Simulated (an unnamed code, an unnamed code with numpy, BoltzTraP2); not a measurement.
# BP: deformation potentials from strained cells, part 2 of 2

Wanted: volume and shear deformation potentials of BP, with elastic constants from the same runs.

unnamed code; DFT LDA, scalar-relativistic, plane waves, PAW.

So far. Step 7 (Strained cell: along z, -0.5 %): The run ends at a pressure of -4.42 GPa.

### 9. Strained cell: shear along [111], -0.5 %

The opposite sign, so that central differences cancel the even orders.

The cell differs from the one that the last finished run ended in (a 3.225 → 3.193 Å, b 3.225 → 3.193 Å, c 3.225 → 3.193 Å, α 59.3 → 60.7°, β 59.3 → 60.7°, γ 59.3 → 60.7°).

File input.yaml:

```yaml
crystal:
  lattice:
    - [-0.02269, 2.257655, 2.257655]
    - [2.257655, -0.02269, 2.257655]
    - [2.257655, 2.257655, -0.02269]
  atoms:
    - { symbol: B, position: [0.0, 0.0, 0.0] }
    - { symbol: P, position: [0.75, 0.75, 0.75] }
kpoints:
  mp_grid: { grid: [8, 8, 8] }
hamiltonian:
  xc: lda
scf:
  occupations: { method: gaussian, width: 0.01 }
  n_extra_bands: 8
output:
  forces: true
  stress: true
  eigenvalues: true
  eigenstates:
    kpoints:
      - [0.0, 0.41258618, 0.41258618]
      - [0.41258618, 0.0, 0.41258618]
      - [0.41258618, 0.41258618, 0.0]
      - [0.0, 0.0, 0.0]
  write_potential: true
  volumetric_format: npy
relax:
  adjacent_minimum: "off"
  f_tol: 0.002
  max_steps: 30
```

Command:

```
$ dft run input.yaml --threads 2 --pin off --max-ram 5120MiB --backend cpu --events-out ev --progress --plain --runs-dir out
```

Numbers of over 12 decimals in the logs are rounded to 6 here.

The program printed:

```text
[...]
Crystal: 2 atoms, lattice volume = 23.362 Å³
Basis set: ecut = 420 eV, 459 PW (Γ)
Bands: 12, of which v1, the nominal top of the filled ones, is band 4 counted from 1 (3 counted from 0)
Symmetry: 6 space group operations
[...]
k-points: 65 of 512 (time reversal used)
[...]
k-point 64: bands = [-2.8889, 0.0625, 7.2046, 7.2046, 12.6148, 13.6401, 13.6401, 18.8588, ... 4 higher]
--- Relaxed structure (4 steps of the walk, 4 accepted, 0 SCFs on fresh bases) ---
  F+E_penalty+E_count = -876.61965296 eV   max|allowed force component| = 2.911e-4 eV/Å
  atoms:
    - { symbol: B, position: [0.000418623, 0.000418623, 0.000418623] }
    - { symbol: P, position: [0.749581, 0.749581, 0.749581] }
[key lines of the parts left out:]
SCF converged after 3 iterations
Free energy (F): -876.619653 eV
Fermi energy:    9.701770 eV
P = ⅓ Tr σ = -5.1756 GPa (-51.756 kbar)
```

Run time: 4.5 s. Hardware: 2 threads of Arm Neoverse V1, shared host; peak memory 0.29 GiB; 8.6 s of CPU time.

From the run's Fermi level; bands 1 to 4 are filled. Levels at the listed points:

```
    k1      k2      k3  band 2 (eV)  band 3 (eV)  band 4 (eV)  band 5 (eV)  band 6 (eV)  band 7 (eV)
     0  0.4126  0.4126       -7.931       -4.658       -4.493       0.5281        1.502         10.4
0.4126       0  0.4126       -7.931       -4.658       -4.493       0.5281        1.502         10.4
0.4126  0.4126       0       -7.931       -4.658       -4.493       0.5281        1.502         10.4
     0       0       0       -0.684       -0.684      -0.5656        2.649        2.649        2.886
```

The relaxation ends 0.2 meV an atom lower, with a largest force component of 2.9e-4 eV/Å.

### 10. Deformation potentials

Levels of different cells share no zero. Differences between bands need none; single edges are taken against the potential at the nuclei.

This step: DFT LDA, scalar-relativistic, plane waves, PAW (unnamed code with numpy post-processing).

This step gave:

```yaml
bulk_modulus: 155.8 GPa
conduction_volume_potential: 2.936 eV, from the electrostatic potential at the nuclei
valence_volume_potential: 1.728 eV, from the electrostatic potential at the nuclei
c11: 333.6 GPa
c12: 66.9 GPa
c44: 183.2 GPa
shear_deformation_potential_b: -3.246 eV (Bir-Pikus, valence band at Γ)
shear_deformation_potential_d: -4.641 eV (Bir-Pikus, valence band at Γ)
u_of_the_delta_valleys: 12.84 eV, Herring-Vogt Xi_u of that conduction valley
volume_deformation_potential_of_the_gap: 1.208 eV, dE_gap/dlnV
pressure_coefficient_of_the_gap: -7.8 meV/GPa
```

Central differences at +-0.005; hydro per unit volume strain; trig: xy = yz = xz; mean over a degenerate set; potential at the nuclei: smooth potential under a Gaussian of 0.2 Å, mean over atoms; neither reference gives absolute potentials. Deformation, by row:

```
strain        band     point  kx (Å⁻¹)  ky (Å⁻¹)  kz (Å⁻¹)  dE/d(strain), from the electrostatic potential at the nuclei (eV)  the same from the deepest semicore band (eV)  lowest branch less the mean (eV)  highest branch less the mean (eV)
 hydro  conduction  Γ-X 0.83     1.143         0         0                                                              2.936                                             -                                 -                                  -
 hydro     valence         Γ         0         0         0                                                              1.728                                             -                                 0                                  0
    zz  conduction  Γ-X 0.83     1.143         0         0                                                             -1.333                                             -                                 -                                  -
    zz  conduction  Γ-X 0.83         0         0     1.143                                                               11.5                                             -                                 -                                  -
    zz     valence         Γ         0         0         0                                                              1.736                                             -                            -6.492                              3.246
  trig  conduction  Γ-X 0.83     1.143         0         0                                                              0.057                                             -                                 -                                  -
  trig     valence         Γ         0         0         0                                                              0.001                                             -                            -16.08                              8.039
```

One per cent more volume, by uniform scaling, moves the gap of 1.18 eV by +12 meV.

### 11. Summary of results

| Quantity | Value |
| --- | --- |
| bulk modulus | 155.8 GPa |
| conduction volume potential | 2.936 eV, from the electrostatic potential at the nuclei |
| valence volume potential | 1.728 eV, from the electrostatic potential at the nuclei |
| C11 | 333.6 GPa |
| C12 | 66.9 GPa |
| C44 | 183.2 GPa |
| shear deformation potential b | -3.246 eV (Bir-Pikus, valence band at Γ) |
| shear deformation potential d | -4.641 eV (Bir-Pikus, valence band at Γ) |
| Ξu of the Δ valleys | 12.84 eV, Herring-Vogt Xi_u of that conduction valley |
| volume deformation potential of the gap | 1.208 eV, dE_gap/dlnV |
| pressure coefficient of the gap | -7.8 meV/GPa |

In words: The gap changes by 1.21 eV per unit of uniform volume strain, and by -8 meV per GPa of hydrostatic pressure. Uniform shrinking of the cell narrows the gap. A stretch along a cube axis splits the equivalent conduction valleys, which repopulates them and changes the conductivity mass. Differences between bands need no reference. Shifts of a single edge depend on the reference, and the one used here is not absolute. The cell is held at the given size, where this functional leaves a pressure of -5.2 GPa; gaps, masses and elastic constants belong to that cell. Without spin–orbit coupling the valence top is threefold; the coupling would split off one band and change the heavy-hole masses.

[Launcher and loader lines and one remark on files are left out of these logs.]

[Logs are printed without paths, hosts, clocks, repeated set-up lines and the standing remarks that a program may print on its own settings, such as how far it seeks lower states.]

[Hosts, paths, dates, database ids (printed as entryN), source tags and the programs' standing remarks are cut or masked in the printed files.]
